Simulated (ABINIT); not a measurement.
# Beyond one shot: KBr (Pm-3m), part 2 of 3

How far does self-consistency move the gap of KBr (Pm-3m)?

ABINIT 10.8.3; LDA and many-body steps on it, plane waves. Known limits of the many-body steps: not at the basis limit; no spin-orbit coupling; coarse k mesh.

So far. Step 4 (G0W0): The gap on the mesh goes from 3.47 eV to 5.69 eV, a correction of +2.22 eV. Step 5 (Self-consistent COHSEX, cycle 1): Against G0W0 in ABINIT (2×2×2 mesh, 35 bands, screening to 87.1 eV, Godby-Needs plasmon pole), the gap moves by +1.130 eV.

## 6. Screening, 2×2×2 mesh, 35 bands, screening to 87.1 eV

This step: RPA screening on LDA, plane waves, norm-conserving pseudopotentials.

run.abi reads:

```
acell 3*1.0 Angstrom
rprim 
  4.043499000000 0.000000000000 0.000000000000
  0.000000000000 4.043499000000 0.000000000000
  0.000000000000 0.000000000000 4.043499000000
ntypat 2
znucl 19 35
natom 2
typat 1 2
xred 
  0.000000000000 0.000000000000 0.000000000000
  0.500000000000 0.500000000000 0.500000000000
pp_dirpath "pseudos"
pseudos "K.upf, Br.upf"
ecut 32
ngkpt 2 2 2
nshiftk 1
shiftk 0 0 0
kptopt 1
chksymbreak 0
istwfk *1
occopt 1
irdwfk 1
optdriver 3
nband 35
ecuteps 3.2
inclvkb 2
awtr 1
symchi 1
gwcalctyp 27
nfreqre 1
nfreqim 0
mbpt_sciss 3.469 eV
nqptdm 1
qptdm 
  0 0 0
indata_prefix "in"
outdata_prefix "out"
tmpdata_prefix "tmp"
```

Run with:

```sh
$ OMP_NUM_THREADS=1 mpirun -n 4 abinit run.abi > log
```

The log of the run:

```text
.Version 10.8.3 of ABINIT. v10.8.2 released Aug 2026.

 Symmetries : space group Pm -3 m (#221); Bravais cP (primitive cubic)
[... echo of the input left out ...]
== DATASET  1 ==================================================================
-   mpi_nproc: 4, omp_nthreads: 1 (-1 if OMP is not activated)

--- !DatasetInfo
iteration_state: {dtset: 1, }
dimensions: {natom: 2, nkpt: 4, mband: 35, nsppol: 1, nspinor: 1, nspden: 1, mpw: 3900, }
cutoff_energies: {ecut:  32.0, pawecutdg:  -1.0, }
electrons: {nelect:   1.60000000E+01, charge:   0.00000000E+00, occopt:   1.00000000E+00, tsmear:   1.00000000E-02, }

 SCREENING: Calculation of the susceptibility and dielectric matrices

 Based on a program developped by R.W. Godby, V. Olevano, G. Onida, and L. Reining.
 Incorporated in ABINIT by V. Olevano, G.-M. Rignanese, and M. Torrent.
.Using double precision arithmetic ; gwpc =  8

[... cell and pseudopotentials left out ...]
--------------------------------------------------------------------------------

 ==== K-mesh for the wavefunctions ====
 Number of points in the irreducible wedge :     4
[... list of points left out ...]
 Together with 48 symmetry operations and time-reversal symmetry
 yields     8 points in the full Brillouin Zone.

 ==== Q-mesh for the screening function ====
 Number of points in the irreducible wedge :     4
[... list of points left out ...]
 Together with 48 symmetry operations and time-reversal symmetry
 yields     8 points in the full Brillouin Zone.

 setmesh: FFT mesh size selected  =    25x   25x   25
          total number of points  =        15625

 vcoul_init : cutoff-mode = AUXILIARY_FUNCTION
 q-points for optical limit:   1
     1)      0.000010    0.000020    0.000030

 Dielectric matrix will be calculated only for some
 selected q points provided by the user through the input variables
 nqptdm and qptdm

- screening: taking advantage of time-reversal symmetry
- Maximum band index for partially occupied states nbvw = 8
- Remaining bands to be divided among processors   nbcw = 27
- Number of bands treated by each node ~6

 rdqps: reading QP wavefunctions of the previous step
        looking for file in_QPS
 file not found, 1st iteration initialized with KS eigenelements

 screening : performing a first self-consistency
 update of the energies in W by a scissor operator
 applying a scissor operator of [eV] :   3.469

 Number of electrons calculated from density =   16.0000; Expected =   16.0000
 average of density, n =  0.035863
 r_s =    1.8811
 omega_plasma =   18.2676 [eV]

 calculating chi0 at frequencies [eV] :
  1    0.000000E+00    0.000000E+00

--------------------------------------------------------------------------------
  q-point number  1        q = ( 0.000000, 0.000000, 0.000000) [r.l.u.]
--------------------------------------------------------------------------------
[... chi0 elements left out ...]
 For q-point:  0.000010 0.000020 0.000030
  dielectric constant =   2.8558
  dielectric constant without local fields =   3.2350

  Average fulfillment of the sum rule on Im[epsilon] for q-point    1 :     55.85  [%]
[... wings left out ...]
== END DATASET(S) ==============================================================
================================================================================

 -outvars: echo values of variables after computation  --------
           etotal      0.0000000000E+00
            nband          35
             nkpt           4
          spgroup         221
 [... the other variables as echoed above ...]

 Calculation completed.
```

It took 2.6 s on 4 MPI ranks of Arm Neoverse V1, shared host; peak memory 0.1 GiB.

Numbers from this step:

| Property | Result |
| --- | --- |
| ε∞ with local fields, on this mesh, along the program's q direction | 2.856 |
| the same without local fields | 3.235 |
| plasma frequency | 18.27 eV |
| plane waves in the screening matrix | 123 |

This screening uses the functional's bands under a rigid shift, the mean opening of the cycle before.

## 7. Screening, 2×2×2 mesh, 35 bands, screening to 87.1 eV

This step: RPA screening on LDA from quasiparticle energies and orbitals, plane waves, norm-conserving pseudopotentials.

Changes to run.abi since step 6:

```diff
@@ -32,6 +32,8 @@
 nfreqim 0
-mbpt_sciss 3.469 eV
-nqptdm 1
+irdqps 1
+nqptdm 3
 qptdm 
-  0 0 0
+  0.5000000000 0.0000000000 0.0000000000
+  0.5000000000 0.5000000000 0.0000000000
+  0.5000000000 0.5000000000 0.5000000000
 indata_prefix "in"
```

mrgscr.stdin reads:

```
2
merged
q0_SCR
out_SCR
1
```

Run with:

```sh
$ OMP_NUM_THREADS=1 mpirun -n 4 abinit run.abi > log; mrgscr < mrgscr.stdin
```

The log of the run:

```text
.Version 10.8.3 of ABINIT. v10.8.2 released Aug 2026.

 Symmetries : space group Pm -3 m (#221); Bravais cP (primitive cubic)
[... echo of the input left out ...]
== DATASET  1 ==================================================================
-   mpi_nproc: 4, omp_nthreads: 1 (-1 if OMP is not activated)

--- !DatasetInfo
iteration_state: {dtset: 1, }
dimensions: {natom: 2, nkpt: 4, mband: 35, nsppol: 1, nspinor: 1, nspden: 1, mpw: 3900, }
cutoff_energies: {ecut:  32.0, pawecutdg:  -1.0, }
[...]
q-point number  1        q = ( 0.500000, 0.000000, 0.000000) [r.l.u.]
--------------------------------------------------------------------------------
[... chi0 elements left out ...]
  Average fulfillment of the sum rule on Im[epsilon] for q-point    2 :     76.53  [%]

--------------------------------------------------------------------------------
  q-point number  2        q = ( 0.500000, 0.500000, 0.000000) [r.l.u.]
--------------------------------------------------------------------------------
[... chi0 elements left out ...]
  Average fulfillment of the sum rule on Im[epsilon] for q-point    3 :     71.07  [%]

 [... 1 further q-points ...]
```

It took 2.5 s on 4 MPI ranks; peak memory 0.1 GiB; 9.6 s of CPU time.

Numbers from this step:

| Quantity | Value |
| --- | --- |
| plasma frequency | 18.27 eV |
| plane waves in the screening matrix | 123 |

This screening reads the quasiparticle levels of the cycle before.

## 8. Self-consistent COHSEX, cycle 2

The corrected levels of the last cycle go back in.

This step: self-consistent COHSEX on LDA, plane waves, norm-conserving pseudopotentials.

Changes to run.abi since step 7:

```diff
@@ -23,14 +23,10 @@
 irdwfk 1
-optdriver 3
+optdriver 4
 nband 35
-ecuteps 3.2
-inclvkb 2
-awtr 1
-symchi 1
 gwcalctyp 27
-nfreqre 1
-nfreqim 0
-irdqps 1
-nqptdm 3
-qptdm 
+ecutsigx 32
+symsigma 0
+nkptgw 4
+kptgw 
+  0.0000000000 0.0000000000 0.0000000000
   0.5000000000 0.0000000000 0.0000000000
@@ -38,2 +34,10 @@
   0.5000000000 0.5000000000 0.5000000000
+bdgw 
+  1 14
+  1 14
+  1 14
+  1 14
+ecuteps 3.2
+irdscr 1
+irdqps 1
 indata_prefix "in"
```

Run with:

```sh
$ OMP_NUM_THREADS=1 mpirun -n 4 abinit run.abi > log
```

The log of the run:

```text
.Version 10.8.3 of ABINIT. v10.8.2 released Aug 2026.

 Symmetries : space group Pm -3 m (#221); Bravais cP (primitive cubic)
[... echo of the input left out ...]
== DATASET  1 ==================================================================
-   mpi_nproc: 4, omp_nthreads: 1 (-1 if OMP is not activated)

--- !DatasetInfo
iteration_state: {dtset: 1, }
dimensions: {natom: 2, nkpt: 4, mband: 35, nsppol: 1, nspinor: 1, nspden: 1, mpw: 3900, }
cutoff_energies: {ecut:  32.0, pawecutdg:  -1.0, }
[...]
.  kptgw no:  2; Maximum DeltaE = (  -0.799   0.000) for band index:  1
.  kptgw no:  3; Maximum DeltaE = (  -0.800  -0.000) for band index:  1
.  kptgw no:  4; Maximum DeltaE = (  -0.800  -0.000) for band index:  1

== END DATASET(S) ==============================================================
================================================================================

 -outvars: echo values of variables after computation  --------
           etotal      0.0000000000E+00
            nband          35
             nkpt           4
          spgroup         221
 [... the other variables as echoed above ...]

 Calculation completed.
```

Wall time 4 s (4 MPI ranks); peak memory 0.66 GiB.

Numbers from this step:

```
quasiparticle gap on the mesh                         : 7.304 eV
gap of the density functional on the mesh             : 3.473 eV
k of the valence top                                  : 0.5, 0.5, 0
k of the conduction bottom                            : 0, 0, 0
least direct quasiparticle gap on the computed points : 7.595 eV
```

Against the cycle before, the gap moves by +0.481 eV.

## 9. Screening, 2×2×2 mesh, 35 bands, screening to 87.1 eV

This step: RPA screening on LDA, plane waves, norm-conserving pseudopotentials.

Changes to run.abi since step 8:

```diff
@@ -23,21 +23,15 @@
 irdwfk 1
-optdriver 4
+optdriver 3
 nband 35
+ecuteps 3.2
+inclvkb 2
+awtr 1
+symchi 1
 gwcalctyp 27
-ecutsigx 32
-symsigma 0
-nkptgw 4
-kptgw 
-  0.0000000000 0.0000000000 0.0000000000
-  0.5000000000 0.0000000000 0.0000000000
-  0.5000000000 0.5000000000 0.0000000000
-  0.5000000000 0.5000000000 0.5000000000
-bdgw 
-  1 14
-  1 14
-  1 14
-  1 14
-ecuteps 3.2
-irdscr 1
-irdqps 1
+nfreqre 1
+nfreqim 0
+mbpt_sciss 3.951 eV
+nqptdm 1
+qptdm 
+  0 0 0
 indata_prefix "in"
```

The log of the run:

```text
.Version 10.8.3 of ABINIT. v10.8.2 released Aug 2026.

 Symmetries : space group Pm -3 m (#221); Bravais cP (primitive cubic)
[... echo of the input left out ...]
== DATASET  1 ==================================================================
-   mpi_nproc: 4, omp_nthreads: 1 (-1 if OMP is not activated)

--- !DatasetInfo
iteration_state: {dtset: 1, }
dimensions: {natom: 2, nkpt: 4, mband: 35, nsppol: 1, nspinor: 1, nspden: 1, mpw: 3900, }
cutoff_energies: {ecut:  32.0, pawecutdg:  -1.0, }
[...]
[... chi0 elements left out ...]
 For q-point:  0.000010 0.000020 0.000030
  dielectric constant =   2.7805
  dielectric constant without local fields =   3.1380

  Average fulfillment of the sum rule on Im[epsilon] for q-point    1 :     56.95  [%]
[... wings left out ...]
== END DATASET(S) ==============================================================
================================================================================

 -outvars: echo values of variables after computation  --------
           etotal      0.0000000000E+00
            nband          35
             nkpt           4
          spgroup         221
 [... the other variables as echoed above ...]

 Calculation completed.
```

Elapsed: 2.6 s, on 4 MPI ranks; peak memory 0.1 GiB; 10 s of CPU time.

Numbers from this step:

```
ε∞ with local fields, on this mesh, along the program's q direction : 2.780
the same without local fields                                       : 3.138
plasma frequency                                                    : 18.27 eV
plane waves in the screening matrix                                 : 123
```

This screening uses the functional's bands under a rigid shift, the mean opening of the cycle before.

## 10. Screening, 2×2×2 mesh, 35 bands, screening to 87.1 eV

This step: RPA screening on LDA from quasiparticle energies and orbitals, plane waves, norm-conserving pseudopotentials.

Changes to run.abi since step 9:

```diff
@@ -32,6 +32,8 @@
 nfreqim 0
-mbpt_sciss 3.951 eV
-nqptdm 1
+irdqps 1
+nqptdm 3
 qptdm 
-  0 0 0
+  0.5000000000 0.0000000000 0.0000000000
+  0.5000000000 0.5000000000 0.0000000000
+  0.5000000000 0.5000000000 0.5000000000
 indata_prefix "in"
```

mrgscr.stdin is that of step 7.

Run with:

```sh
$ OMP_NUM_THREADS=1 mpirun -n 4 abinit run.abi > log; mrgscr < mrgscr.stdin
```

The log of the run:

```text
.Version 10.8.3 of ABINIT. v10.8.2 released Aug 2026.

 Symmetries : space group Pm -3 m (#221); Bravais cP (primitive cubic)
[... echo of the input left out ...]
== DATASET  1 ==================================================================
-   mpi_nproc: 4, omp_nthreads: 1 (-1 if OMP is not activated)

--- !DatasetInfo
iteration_state: {dtset: 1, }
dimensions: {natom: 2, nkpt: 4, mband: 35, nsppol: 1, nspinor: 1, nspden: 1, mpw: 3900, }
cutoff_energies: {ecut:  32.0, pawecutdg:  -1.0, }
[...]
q-point number  1        q = ( 0.500000, 0.000000, 0.000000) [r.l.u.]
--------------------------------------------------------------------------------
[... chi0 elements left out ...]
  Average fulfillment of the sum rule on Im[epsilon] for q-point    2 :     77.70  [%]

--------------------------------------------------------------------------------
  q-point number  2        q = ( 0.500000, 0.500000, 0.000000) [r.l.u.]
--------------------------------------------------------------------------------
[... chi0 elements left out ...]
  Average fulfillment of the sum rule on Im[epsilon] for q-point    3 :     72.06  [%]

 [... 1 further q-points ...]
```

The job ended after 2.4 s (4 MPI ranks; peak memory 0.1 GiB; 9.5 s of CPU time).

Numbers from this step:

| Property | Result |
| --- | --- |
| plasma frequency | 18.27 eV |
| plane waves in the screening matrix | 123 |

This screening reads the quasiparticle levels of the cycle before.

## 11. Self-consistent COHSEX, cycle 3

This step: self-consistent COHSEX on LDA, plane waves, norm-conserving pseudopotentials.

Changes to run.abi since step 10:

```diff
@@ -23,14 +23,10 @@
 irdwfk 1
-optdriver 3
+optdriver 4
 nband 35
-ecuteps 3.2
-inclvkb 2
-awtr 1
-symchi 1
 gwcalctyp 27
-nfreqre 1
-nfreqim 0
-irdqps 1
-nqptdm 3
-qptdm 
+ecutsigx 32
+symsigma 0
+nkptgw 4
+kptgw 
+  0.0000000000 0.0000000000 0.0000000000
   0.5000000000 0.0000000000 0.0000000000
@@ -38,2 +34,10 @@
   0.5000000000 0.5000000000 0.5000000000
+bdgw 
+  1 14
+  1 14
+  1 14
+  1 14
+ecuteps 3.2
+irdscr 1
+irdqps 1
 indata_prefix "in"
```

Run with:

```sh
$ OMP_NUM_THREADS=1 mpirun -n 4 abinit run.abi > log
```

The log of the run:

```text
.Version 10.8.3 of ABINIT. v10.8.2 released Aug 2026.

 Symmetries : space group Pm -3 m (#221); Bravais cP (primitive cubic)
[... echo of the input left out ...]
== DATASET  1 ==================================================================
-   mpi_nproc: 4, omp_nthreads: 1 (-1 if OMP is not activated)

--- !DatasetInfo
iteration_state: {dtset: 1, }
dimensions: {natom: 2, nkpt: 4, mband: 35, nsppol: 1, nspinor: 1, nspden: 1, mpw: 3900, }
cutoff_energies: {ecut:  32.0, pawecutdg:  -1.0, }
[...]
.  kptgw no:  2; Maximum DeltaE = (   0.079   0.000) for band index: 13
.  kptgw no:  3; Maximum DeltaE = (   0.066  -0.000) for band index: 12
.  kptgw no:  4; Maximum DeltaE = (   0.072   0.000) for band index: 14

== END DATASET(S) ==============================================================
================================================================================

 -outvars: echo values of variables after computation  --------
           etotal      0.0000000000E+00
            nband          35
             nkpt           4
          spgroup         221
 [... the other variables as echoed above ...]

 Calculation completed.
```

Run time: 4.1 s. Hardware: 4 MPI ranks; peak memory 0.66 GiB.

This step gave:

| Item | Value |
| --- | --- |
| quasiparticle gap on the mesh | 7.391 eV |
| gap of the density functional on the mesh | 3.473 eV |
| k of the valence top | 0.5, 0.5, 0 |
| k of the conduction bottom | 0, 0, 0 |
| least direct quasiparticle gap on the computed points | 7.681 eV |

Against the cycle before, the gap moves by +0.087 eV.

[end of part 2 of 3]

[Paths, hosts, dates, memory and timing lines, banners, echoed tables and standing remarks are left out of the program output.]

[Logs are printed without paths, hosts, clocks, repeated set-up lines and the standing remarks that a program may print on its own settings, such as how far it seeks lower states.]

[Runs of the session that timed out or met a known fault of the program may be left out.]

[Hosts, paths, dates, database ids (printed as entryN), source tags and the programs' standing remarks are cut or masked in the printed files.]

[G0W0 gaps are taken among the corrected bands and points alone; a level outside them can change the order at an edge.]

[Where the unnamed code stands beside ABINIT at settings called matched, ABINIT's density can come from a denser mesh and the files from another edition; pairs whose starting gaps differed by over 0.03 eV were left out, so agreement reads better than it is.]
